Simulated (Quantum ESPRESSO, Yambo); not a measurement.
GaAs (F-43m), treated twice.

```
Ga As
1.0
     0.00000    2.82685    2.82685
     2.82685    0.00000    2.82685
     2.82685    2.82685    0.00000
Ga As
1 1
Cartesian
  0.0000 0.0000 0.0000
  1.4134 1.4134 1.4134
```

The cell and positions come from the Crystallography Open Database and are kept as given unless a step says otherwise.

The first (Yambo, G0W0 on PBE, norm-conserving files, 4×4×4 mesh, 124 bands, screening to 197.3 eV, Godby-Needs plasmon pole) moved the gap on the mesh from 0.52 eV to 1.18 eV.

What gap does the second give (Yambo, evGW on PBE, norm-conserving files, 4×4×4 mesh, 124 bands, screening to 197.3 eV, Godby-Needs plasmon pole, carried to self-consistency)?

1.32 eV, that is +0.14 eV from the first. Updating W too weakens the screening and widens the gap further.

The 4×4×4 mesh is coarse for this cell, which bears on the long-range parts of exchange and screening.

The many-body steps are scalar-relativistic: spin-orbit coupling is not in them.

Wall times in the study that this comes from, which may hold more runs than are used here (PBE, GaAs, 2 atoms, cutoff 104 Ry), all on 4 MPI ranks of Intel Xeon 6975P-C (Granite Rapids), shared host:

| program | run | k-mesh | bands | runs | wall time |
| --- | --- | --- | --- | --- | --- |
| Quantum ESPRESSO's pw.x | SCF | 6×6×6 | – | 1 | 6.6 s |
| Quantum ESPRESSO's pw.x | states at fixed density | 4×4×4 | 124 | 1 | 5.9 s |

Each time is that of one step. Some steps read the files of earlier runs, which need not all be listed here.

[Paths, hosts, dates, memory and timing lines, banners, echoed tables and standing remarks are left out of the program output.]

[Logs are printed without paths, hosts, clocks, repeated set-up lines and the standing remarks that a program may print on its own settings, such as how far it seeks lower states.]

[Runs of the session that timed out or met a known fault of the program may be left out.]

[Hosts, paths, dates, database ids (printed as entryN), source tags and the programs' standing remarks are cut or masked in the printed files.]

[This study's Quantum ESPRESSO runs used version 7.5.]
